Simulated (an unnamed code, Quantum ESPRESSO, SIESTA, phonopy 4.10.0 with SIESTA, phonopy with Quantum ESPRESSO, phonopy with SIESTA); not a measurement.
# ZnSe (Stilleite): converging finite-displacement phonons, part 2 of 2

Which setting is enough for the force constants of ZnSe (Stilleite)?

Quantum ESPRESSO 7.5; DFT PBE, plane waves, GBRV ultrasoft pseudopotentials (first level; the others are named where they enter).

So far, highest optical zone-centre mode (no LO-TO term) (cm⁻¹): step 5 (from forces to phonons, Quantum ESPRESSO PBE (own cell)) 195; step 7 (force constants by phonopy, shift 0.02 Å) 211.

**10. Force constants by phonopy, shift 0.001 Å**

Level of this step: DFT PBE, numerical atomic orbitals (TZP), PseudoDojo norm-conserving pseudopotentials converted to PSML (phonopy 4.10.0 with SIESTA).

phonons.py reads:

```python
import numpy as np
import phonopy

ph = phonopy.load('phonopy_disp.yaml', produce_fc=False, is_nac=False)
f = np.load('forces.npy')
ph.forces = f - f.mean(axis=1, keepdims=True)
ph.produce_force_constants()
ph.symmetrize_force_constants()
ph.run_qpoints([[0, 0, 0]])
print('THz', np.round(ph.qpoints.frequencies[0], 3))
ph.set_irreps([0, 0, 0], degeneracy_tolerance=0.05)
ph.show_irreps()
```

The run is started by

```console
python phonons.py
```

Log:

```text
THz [-0.     0.     0.     6.401  6.401  6.401]

-------------------------------
  Irreducible representations
-------------------------------
q-point: [0. 0. 0.]
Point group: -43m
Point group at q-point: -43m

Original rotation matrices:

     1         2         3         4         5         6
 --------  --------  --------  --------  --------  --------
  1  0  0  -1 -1 -1   0  1  0   0  0  1   0  0  1   1  0  0
  0  1  0   0  0  1   1  0  0  -1 -1 -1  -1 -1 -1   0  1  0
  0  0  1   1  0  0  -1 -1 -1   0  1  0   1  0  0  -1 -1 -1

     7         8         9        10        11        12
 --------  --------  --------  --------  --------  --------
[...]
13        14        15        16        17        18
 --------  --------  --------  --------  --------  --------
[...]
19        20        21        22        23        24
[...]
Transformation matrix:

-0.500  0.000 -0.500
 0.000  0.500  0.500
 0.500  0.500  0.000

Rotation matrices after transformation matrix:

     E        S4        C2        S4        C2        sgd
[...]
C2        sgd       C3        sgd       C3        S4
[...]
C3        sgd       C3        S4        C3        S4
 --------  --------  --------  --------  --------  --------
[...]
C3        sgd       C3        sgd       C3        S4
 --------  --------  --------  --------  --------  --------
[...]
0  0  1   0  0 -1   0  0 -1   0  0  1   0  0 -1   0  0  1
 -1  0  0   0 -1  0   1  0  0   0  1  0  -1  0  0   0 -1  0

Character table:

  1 (  -0.000): T2
    ( 3,   0.0) ( 1, 180.0) ( 1, 180.0) ( 1, 180.0) ( 1, 180.0) ( 1,   0.0)
    ( 1, 180.0) ( 1,   0.0) ( 0,   0.0) ( 1,   0.0) ( 0,   0.0) ( 1, 180.0)
    ( 0,   0.0) ( 1,   0.0) ( 0,   0.0) ( 1, 180.0) ( 0,   0.0) ( 1, 180.0)
[...]
4 (   6.401): T2
[...]
( 0,   0.0) ( 1,   0.0) ( 0,   0.0) ( 1, 180.0) ( 0,   0.0) ( 1, 180.0)
    ( 0,   0.0) ( 1,   0.0) ( 0,   0.0) ( 1,   0.0) ( 0,   0.0) ( 1, 180.0)
```

The highest optical mode goes from 195 cm⁻¹ in the first run to 214 cm⁻¹ in the same cell.

**11. The two compared: Quantum ESPRESSO PBE GBRV ultrasoft 45 (own cell) and SIESTA PBE TZP, shift 0.001 A**

Worked out from the results:

```yaml
root_mean_square_difference: 18.81 cm⁻¹
largest_difference: 18.81 cm⁻¹
```

Optical modes, paired by symmetry label. Frequencies side by side, by row:

| q (reciprocal lattice) | mode | Quantum ESPRESSO PBE GBRV ultrasoft 45 (own cell) (cm⁻¹) | SIESTA PBE TZP, shift 0.001 A (cm⁻¹) |
| --- | --- | --- | --- |
| 0 0 0 | 4 | 194.7 | 213.5 |
| 0 0 0 | 5 | 194.7 | 213.5 |
| 0 0 0 | 6 | 194.7 | 213.5 |

The largest difference on the solved modes is 18.8 cm⁻¹, 9.7 % of the first level's highest frequency, on a mode that goes from 195 to 214 cm⁻¹.

**12. Forces on displaced atoms, shift 0.005 Å**

forces.py reads:

```python
import os
import numpy as np
from ase.io import read, write
from ase.units import Rydberg
from ase.calculators.siesta import Siesta
from ase.calculators.siesta.parameters import Species
from glob import glob

def calculator(label):
    return Siesta(label='siesta', directory=label, command='mpirun -n 4 siesta < PREFIX.fdf > PREFIX.out', xc='PBE', basis_set='TZP',
                  energy_shift=0.005 * Rydberg, mesh_cutoff=800 * Rydberg, spin='non-polarized', pseudo_path=os.path.abspath('pseudo'), symlink_pseudos=True,
                  species=[Species(symbol=e, basis_set='TZP', pseudopotential=e + '.psml') for e in ['Zn', 'Se']],
                  fdf_arguments={'kgrid.MonkhorstPack': ['8 0 0 0.0', '0 8 0 0.0', '0 0 8 0.0'], 'SCF.DM.Tolerance': 1e-6, 'MaxSCFIterations': 200, 'SCF.MustConverge': True,
                                 'ElectronicTemperature': '0.01 eV', 'SCF.Mixer.Weight': 0.2, 'SCF.Mixer.History': 8, 'Diag.ParallelOverK': True,
                                 'Grid.CellSampling': ['0.5 0.5 0.0', '0.5 0.0 0.5', '0.0 0.5 0.5']})

forces = []
for name in sorted(glob('POSCAR-*')):
    atoms = read(name, format='vasp')
    atoms.calc = calculator(name.replace('POSCAR', 'disp'))
    forces.append(atoms.get_forces())
    print(name, 'energy', round(atoms.get_potential_energy(), 6), 'eV  largest force', round(float(abs(forces[-1]).max()), 5), 'eV/A', flush=True)
np.save('forces.npy', np.array(forces))
```

POSCAR reads:

```
Zn Se
 1.0000000000000000
    -2.8679012000000004    0.0000000000000000    2.8679012000000004
     0.0000000000000000    2.8679012000000013    2.8679012000000008
    -2.8679012000000004    2.8679012000000013    0.0000000000000000
 Zn  Se 
   1   1
Direct
 -0.0000000000000000  0.0000000000000000 -0.0000000000000000
  0.2500000000000000  0.2500000000000000  0.2500000000000001
```

displace.py reads:

```python
import phonopy
from phonopy.interface.calculator import read_crystal_structure, write_supercells_with_displacements

cell, info = read_crystal_structure('POSCAR', interface_mode='vasp')
ph = phonopy.Phonopy(cell, supercell_matrix=[1, 1, 1], primitive_matrix='P')
ph.generate_displacements(distance=0.005)
write_supercells_with_displacements('vasp', ph.supercell, ph.supercells_with_displacements)
ph.save('phonopy_disp.yaml')
print(len(ph.supercells_with_displacements), 'displaced supercells of', len(ph.supercell), 'atoms')
```

The run is started by

```console
python displace.py
python forces.py
```

Log:

```text
POSCAR-001 energy -8986.529457 eV  largest force 0.02061 eV/A
POSCAR-002 energy -8986.52946 eV  largest force 0.02024 eV/A
```

The largest force component is 0.021 eV/Å.

**13. From forces to phonons, shift 0.005 Å**

phonons.py is that of step 10.

The run is started by

```console
python phonons.py
```

Log:

```text
THz [-0.     0.     0.     6.219  6.219  6.219]

-------------------------------
  Irreducible representations
-------------------------------
q-point: [0. 0. 0.]
Point group: -43m
Point group at q-point: -43m

Original rotation matrices:

     1         2         3         4         5         6
 --------  --------  --------  --------  --------  --------
  1  0  0  -1 -1 -1   0  1  0   0  0  1   0  0  1   1  0  0
  0  1  0   0  0  1   1  0  0  -1 -1 -1  -1 -1 -1   0  1  0
  0  0  1   1  0  0  -1 -1 -1   0  1  0   1  0  0  -1 -1 -1

     7         8         9        10        11        12
 --------  --------  --------  --------  --------  --------
[...]
13        14        15        16        17        18
 --------  --------  --------  --------  --------  --------
[...]
19        20        21        22        23        24
[...]
Transformation matrix:

-0.500  0.000 -0.500
 0.000  0.500  0.500
 0.500  0.500  0.000

Rotation matrices after transformation matrix:

     E        S4        C2        S4        C2        sgd
[...]
C2        sgd       C3        sgd       C3        S4
[...]
C3        sgd       C3        S4        C3        S4
 --------  --------  --------  --------  --------  --------
[...]
C3        sgd       C3        sgd       C3        S4
 --------  --------  --------  --------  --------  --------
[...]
0  0  1   0  0 -1   0  0 -1   0  0  1   0  0 -1   0  0  1
 -1  0  0   0 -1  0   1  0  0   0  1  0  -1  0  0   0 -1  0

Character table:

  1 (  -0.000): T2
    ( 3,   0.0) ( 1, 180.0) ( 1, 180.0) ( 1, 180.0) ( 1, 180.0) ( 1,   0.0)
    ( 1, 180.0) ( 1,   0.0) ( 0,   0.0) ( 1,   0.0) ( 0,   0.0) ( 1, 180.0)
    ( 0,   0.0) ( 1,   0.0) ( 0,   0.0) ( 1, 180.0) ( 0,   0.0) ( 1, 180.0)
[...]
4 (   6.219): T2
[...]
( 0,   0.0) ( 1,   0.0) ( 0,   0.0) ( 1, 180.0) ( 0,   0.0) ( 1, 180.0)
    ( 0,   0.0) ( 1,   0.0) ( 0,   0.0) ( 1,   0.0) ( 0,   0.0) ( 1, 180.0)
```

The highest optical mode goes from 195 cm⁻¹ in the first run to 207 cm⁻¹ in the same cell.

**14. The two compared: Quantum ESPRESSO PBE GBRV ultrasoft 45 (own cell) and SIESTA PBE TZP, shift 0.005 A**

Numbers from this step:

```
root-mean-square difference : 12.74 cm⁻¹
largest difference          : 12.74 cm⁻¹
```

Optical modes, paired by symmetry label. Frequencies side by side, by row:

| q (reciprocal lattice) | mode | Quantum ESPRESSO PBE GBRV ultrasoft 45 (own cell) (cm⁻¹) | SIESTA PBE TZP, shift 0.005 A (cm⁻¹) |
| --- | --- | --- | --- |
| 0 0 0 | 4 | 194.7 | 207.4 |
| 0 0 0 | 5 | 194.7 | 207.4 |
| 0 0 0 | 6 | 194.7 | 207.4 |

The largest difference on the solved modes is 12.7 cm⁻¹, 6.5 % of the first level's highest frequency, on a mode that goes from 195 to 207 cm⁻¹.

**15. Displaced cells, shift 0.05 Å**

forces.py is that of step 12.

POSCAR is that of step 12.

displace.py: that of step 12 with these lines changed.

```diff
@@ -5,3 +5,3 @@
 ph = phonopy.Phonopy(cell, supercell_matrix=[1, 1, 1], primitive_matrix='P')
-ph.generate_displacements(distance=0.005)
+ph.generate_displacements(distance=0.05)
 write_supercells_with_displacements('vasp', ph.supercell, ph.supercells_with_displacements)
```

The run is started by

```console
python displace.py
python forces.py
```

Log:

```text
POSCAR-001 energy -8986.52185 eV  largest force 0.22795 eV/A
POSCAR-002 energy -8986.521848 eV  largest force 0.22605 eV/A
```

The largest force component is 0.23 eV/Å.

**16. Force constants by phonopy, shift 0.05 Å**

phonons.py is that of step 13.

The run is started by

```console
python phonons.py
```

Log:

```text
THz [-0.     0.     0.     6.619  6.619  6.619]

-------------------------------
  Irreducible representations
-------------------------------
q-point: [0. 0. 0.]
Point group: -43m
Point group at q-point: -43m

Original rotation matrices:

     1         2         3         4         5         6
 --------  --------  --------  --------  --------  --------
  1  0  0  -1 -1 -1   0  1  0   0  0  1   0  0  1   1  0  0
  0  1  0   0  0  1   1  0  0  -1 -1 -1  -1 -1 -1   0  1  0
  0  0  1   1  0  0  -1 -1 -1   0  1  0   1  0  0  -1 -1 -1

     7         8         9        10        11        12
 --------  --------  --------  --------  --------  --------
[...]
13        14        15        16        17        18
 --------  --------  --------  --------  --------  --------
[...]
19        20        21        22        23        24
[...]
Transformation matrix:

-0.500  0.000 -0.500
 0.000  0.500  0.500
 0.500  0.500  0.000

Rotation matrices after transformation matrix:

     E        S4        C2        S4        C2        sgd
[...]
C2        sgd       C3        sgd       C3        S4
[...]
C3        sgd       C3        S4        C3        S4
 --------  --------  --------  --------  --------  --------
[...]
C3        sgd       C3        sgd       C3        S4
 --------  --------  --------  --------  --------  --------
[...]
0  0  1   0  0 -1   0  0 -1   0  0  1   0  0 -1   0  0  1
 -1  0  0   0 -1  0   1  0  0   0  1  0  -1  0  0   0 -1  0

Character table:

  1 (  -0.000): T2
    ( 3,   0.0) ( 1, 180.0) ( 1, 180.0) ( 1, 180.0) ( 1, 180.0) ( 1,   0.0)
    ( 1, 180.0) ( 1,   0.0) ( 0,   0.0) ( 1,   0.0) ( 0,   0.0) ( 1, 180.0)
    ( 0,   0.0) ( 1,   0.0) ( 0,   0.0) ( 1, 180.0) ( 0,   0.0) ( 1, 180.0)
[...]
4 (   6.619): T2
[...]
( 0,   0.0) ( 1,   0.0) ( 0,   0.0) ( 1, 180.0) ( 0,   0.0) ( 1, 180.0)
    ( 0,   0.0) ( 1,   0.0) ( 0,   0.0) ( 1,   0.0) ( 0,   0.0) ( 1, 180.0)
```

The highest optical mode goes from 195 cm⁻¹ in the first run to 221 cm⁻¹ in the same cell.

**17. The two compared: Quantum ESPRESSO PBE GBRV ultrasoft 45 (own cell) and SIESTA PBE TZP, shift 0.05 A**

Numbers from this step:

```
root-mean-square difference : 26.11 cm⁻¹
largest difference          : 26.11 cm⁻¹
```

Optical modes, paired by symmetry label. Frequencies side by side, by row:

```csv
q (reciprocal lattice),mode,Quantum ESPRESSO PBE GBRV ultrasoft 45 (own cell) (cm⁻¹),"SIESTA PBE TZP, shift 0.05 A (cm⁻¹)"
0 0 0,4,194.7,220.8
0 0 0,5,194.7,220.8
0 0 0,6,194.7,220.8
```

The largest difference on the solved modes is 26.1 cm⁻¹, 13 % of the first level's highest frequency, on a mode that goes from 195 to 221 cm⁻¹.

**18. Forces on displaced atoms, shift 0.1 Å**

forces.py is that of step 15.

POSCAR is that of step 15.

displace.py: that of step 15 with these lines changed.

```diff
@@ -5,3 +5,3 @@
 ph = phonopy.Phonopy(cell, supercell_matrix=[1, 1, 1], primitive_matrix='P')
-ph.generate_displacements(distance=0.05)
+ph.generate_displacements(distance=0.1)
 write_supercells_with_displacements('vasp', ph.supercell, ph.supercells_with_displacements)
```

The run is started by

```console
python displace.py
python forces.py
```

Log:

```text
POSCAR-001 energy -8986.498095 eV  largest force 0.44341 eV/A
POSCAR-002 energy -8986.498068 eV  largest force 0.44305 eV/A
```

The largest force component is 0.44 eV/Å.

**19. From forces to phonons, shift 0.1 Å**

phonons.py is that of step 16.

The run is started by

```console
python phonons.py
```

Log:

```text
THz [-0.    -0.     0.     6.542  6.542  6.542]

-------------------------------
  Irreducible representations
-------------------------------
q-point: [0. 0. 0.]
Point group: -43m
Point group at q-point: -43m

Original rotation matrices:

     1         2         3         4         5         6
 --------  --------  --------  --------  --------  --------
  1  0  0  -1 -1 -1   0  1  0   0  0  1   0  0  1   1  0  0
  0  1  0   0  0  1   1  0  0  -1 -1 -1  -1 -1 -1   0  1  0
  0  0  1   1  0  0  -1 -1 -1   0  1  0   1  0  0  -1 -1 -1

     7         8         9        10        11        12
 --------  --------  --------  --------  --------  --------
[...]
13        14        15        16        17        18
 --------  --------  --------  --------  --------  --------
[...]
19        20        21        22        23        24
[...]
Transformation matrix:

-0.500  0.000 -0.500
 0.000  0.500  0.500
 0.500  0.500  0.000

Rotation matrices after transformation matrix:

     E        S4        C2        S4        C2        sgd
[...]
C2        sgd       C3        sgd       C3        S4
[...]
C3        sgd       C3        S4        C3        S4
 --------  --------  --------  --------  --------  --------
[...]
C3        sgd       C3        sgd       C3        S4
 --------  --------  --------  --------  --------  --------
[...]
0  0  1   0  0 -1   0  0 -1   0  0  1   0  0 -1   0  0  1
 -1  0  0   0 -1  0   1  0  0   0  1  0  -1  0  0   0 -1  0

Character table:

  1 (  -0.000): T2
    ( 3,   0.0) ( 1, 180.0) ( 1, 180.0) ( 1, 180.0) ( 1, 180.0) ( 1,   0.0)
    ( 1, 180.0) ( 1,   0.0) ( 0,   0.0) ( 1,   0.0) ( 0,   0.0) ( 1, 180.0)
    ( 0,   0.0) ( 1,   0.0) ( 0,   0.0) ( 1, 180.0) ( 0,   0.0) ( 1, 180.0)
[...]
4 (   6.542): T2
[...]
( 0,   0.0) ( 1,   0.0) ( 0,   0.0) ( 1, 180.0) ( 0,   0.0) ( 1, 180.0)
    ( 0,   0.0) ( 1,   0.0) ( 0,   0.0) ( 1,   0.0) ( 0,   0.0) ( 1, 180.0)
```

The highest optical mode goes from 195 cm⁻¹ in the first run to 218 cm⁻¹ in the same cell.

**20. The two compared: Quantum ESPRESSO PBE GBRV ultrasoft 45 (own cell) and SIESTA PBE TZP, shift 0.1 A**

Worked out from the results:

```
root-mean-square difference : 23.54 cm⁻¹
largest difference          : 23.54 cm⁻¹
```

Optical modes, paired by symmetry label. Frequencies side by side, by row:

| q (reciprocal lattice) | mode | Quantum ESPRESSO PBE GBRV ultrasoft 45 (own cell) (cm⁻¹) | SIESTA PBE TZP, shift 0.1 A (cm⁻¹) |
| --- | --- | --- | --- |
| 0 0 0 | 4 | 194.7 | 218.2 |
| 0 0 0 | 5 | 194.7 | 218.2 |
| 0 0 0 | 6 | 194.7 | 218.2 |

The largest difference on the solved modes is 23.5 cm⁻¹, 12 % of the first level's highest frequency, on a mode that goes from 195 to 218 cm⁻¹.

**21. Displaced cells, shift 0.2 Å**

forces.py is that of step 18.

POSCAR is that of step 18.

displace.py: that of step 18 with these lines changed.

```diff
@@ -5,3 +5,3 @@
 ph = phonopy.Phonopy(cell, supercell_matrix=[1, 1, 1], primitive_matrix='P')
-ph.generate_displacements(distance=0.1)
+ph.generate_displacements(distance=0.2)
 write_supercells_with_displacements('vasp', ph.supercell, ph.supercells_with_displacements)
```

The run is started by

```console
python displace.py
python forces.py
```

Log:

```text
POSCAR-001 energy -8986.401719 eV  largest force 0.92136 eV/A
POSCAR-002 energy -8986.401748 eV  largest force 0.92039 eV/A
```

The largest force component is 0.92 eV/Å.

**22. Force constants by phonopy, shift 0.2 Å**

phonons.py is that of step 19.

The run is started by

```console
python phonons.py
```

Log:

```text
THz [-0.     0.     0.     6.669  6.669  6.669]

-------------------------------
  Irreducible representations
-------------------------------
q-point: [0. 0. 0.]
Point group: -43m
Point group at q-point: -43m

Original rotation matrices:

     1         2         3         4         5         6
 --------  --------  --------  --------  --------  --------
  1  0  0  -1 -1 -1   0  1  0   0  0  1   0  0  1   1  0  0
  0  1  0   0  0  1   1  0  0  -1 -1 -1  -1 -1 -1   0  1  0
  0  0  1   1  0  0  -1 -1 -1   0  1  0   1  0  0  -1 -1 -1

     7         8         9        10        11        12
 --------  --------  --------  --------  --------  --------
[...]
13        14        15        16        17        18
 --------  --------  --------  --------  --------  --------
[...]
19        20        21        22        23        24
[...]
Transformation matrix:

-0.500  0.000 -0.500
 0.000  0.500  0.500
 0.500  0.500  0.000

Rotation matrices after transformation matrix:

     E        S4        C2        S4        C2        sgd
[...]
C2        sgd       C3        sgd       C3        S4
[...]
C3        sgd       C3        S4        C3        S4
 --------  --------  --------  --------  --------  --------
[...]
C3        sgd       C3        sgd       C3        S4
 --------  --------  --------  --------  --------  --------
[...]
0  0  1   0  0 -1   0  0 -1   0  0  1   0  0 -1   0  0  1
 -1  0  0   0 -1  0   1  0  0   0  1  0  -1  0  0   0 -1  0

Character table:

  1 (  -0.000): T2
    ( 3,   0.0) ( 1, 180.0) ( 1, 180.0) ( 1, 180.0) ( 1, 180.0) ( 1,   0.0)
    ( 1, 180.0) ( 1,   0.0) ( 0,   0.0) ( 1,   0.0) ( 0,   0.0) ( 1, 180.0)
    ( 0,   0.0) ( 1,   0.0) ( 0,   0.0) ( 1, 180.0) ( 0,   0.0) ( 1, 180.0)
[...]
4 (   6.669): T2
[...]
( 0,   0.0) ( 1,   0.0) ( 0,   0.0) ( 1, 180.0) ( 0,   0.0) ( 1, 180.0)
    ( 0,   0.0) ( 1,   0.0) ( 0,   0.0) ( 1,   0.0) ( 0,   0.0) ( 1, 180.0)
```

The highest optical mode goes from 195 cm⁻¹ in the first run to 222 cm⁻¹ in the same cell.

**23. Side by side: Quantum ESPRESSO PBE GBRV ultrasoft 45 (own cell) and SIESTA PBE TZP, shift 0.2 A**

Numbers from this step:

```
root-mean-square difference : 27.77 cm⁻¹
largest difference          : 27.77 cm⁻¹
```

Optical modes, paired by symmetry label. Frequencies side by side, by row:

```csv
q (reciprocal lattice),mode,Quantum ESPRESSO PBE GBRV ultrasoft 45 (own cell) (cm⁻¹),"SIESTA PBE TZP, shift 0.2 A (cm⁻¹)"
0 0 0,4,194.7,222.5
0 0 0,5,194.7,222.5
0 0 0,6,194.7,222.5
```

The largest difference on the solved modes is 27.8 cm⁻¹, 14 % of the first level's highest frequency, on a mode that goes from 195 to 222 cm⁻¹.

**24. All levels side by side**

Results are set side by side.

Optical modes at the zone centre, no LO-TO term. Levels:

```csv
level,volume (Å³/atom),highest (cm⁻¹),median (cm⁻¹),lowest optical (cm⁻¹),imaginary modes
Quantum ESPRESSO PBE GBRV ultrasoft 45 (own cell),23.59,194.7,194.7,194.7,0
"SIESTA PBE TZP, shift 0.02 A",23.59,211.3,211.3,211.3,0
"SIESTA PBE TZP, shift 0.001 A",23.59,213.5,213.5,213.5,0
"SIESTA PBE TZP, shift 0.005 A",23.59,207.4,207.4,207.4,0
"SIESTA PBE TZP, shift 0.05 A",23.59,220.8,220.8,220.8,0
"SIESTA PBE TZP, shift 0.1 A",23.59,218.2,218.2,218.2,0
"SIESTA PBE TZP, shift 0.2 A",23.59,222.5,222.5,222.5,0
```

The highest mode spans 194.7 to 222.5 cm⁻¹ over the rows.

**25. What came out**

| Quantity | Value |
| --- | --- |
| space group after relaxation | F-43m |
| highest and lowest optical mode, Quantum ESPRESSO PBE GBRV ultrasoft 45 (own cell) | 195 and 195 cm⁻¹ |
| highest and lowest optical mode, SIESTA PBE TZP, shift 0.02 A | 211 and 211 cm⁻¹ |
| highest and lowest optical mode, SIESTA PBE TZP, shift 0.001 A | 214 and 214 cm⁻¹ |
| highest and lowest optical mode, SIESTA PBE TZP, shift 0.005 A | 207 and 207 cm⁻¹ |
| highest and lowest optical mode, SIESTA PBE TZP, shift 0.05 A | 221 and 221 cm⁻¹ |
| highest and lowest optical mode, SIESTA PBE TZP, shift 0.1 A | 218 and 218 cm⁻¹ |
| highest and lowest optical mode, SIESTA PBE TZP, shift 0.2 A | 222 and 222 cm⁻¹ |
| highest optical zone-centre mode (no LO-TO term) (first level) | 194.7 cm⁻¹ |

In words: No other member holds the modes within 2 cm⁻¹ of shift 0.02 A; the nearest moves one by 2.2 cm⁻¹, so the series doesn't show convergence. Against the plane-wave reference shift 0.02 A misses by 8.5 % of its highest frequency (root mean square), an offset that the series doesn't resolve (program, basis, potentials). With Quantum ESPRESSO PBE the optical modes of ZnSe (Stilleite) at the zone centre lie at 195 cm⁻¹, so it is stable at Γ. Without the LO-TO term the highest polar mode is the transverse one. No row of the table has an imaginary mode at the zone centre; other wavevectors were not solved. All members share one cell. Only the limit of small shifts gives harmonic frequencies; anharmonic terms grow as the square of the shift, soonest in soft modes. Linewidths and thermal expansion are left out.

[Host names and launcher messages were left out of these logs when they were recorded.]

[Logs are printed without paths, hosts, clocks, repeated set-up lines and the standing remarks that a program may print on its own settings, such as how far it seeks lower states.]

[Hosts, paths, dates, database ids (printed as entryN), source tags and the programs' standing remarks are cut or masked in the printed files.]
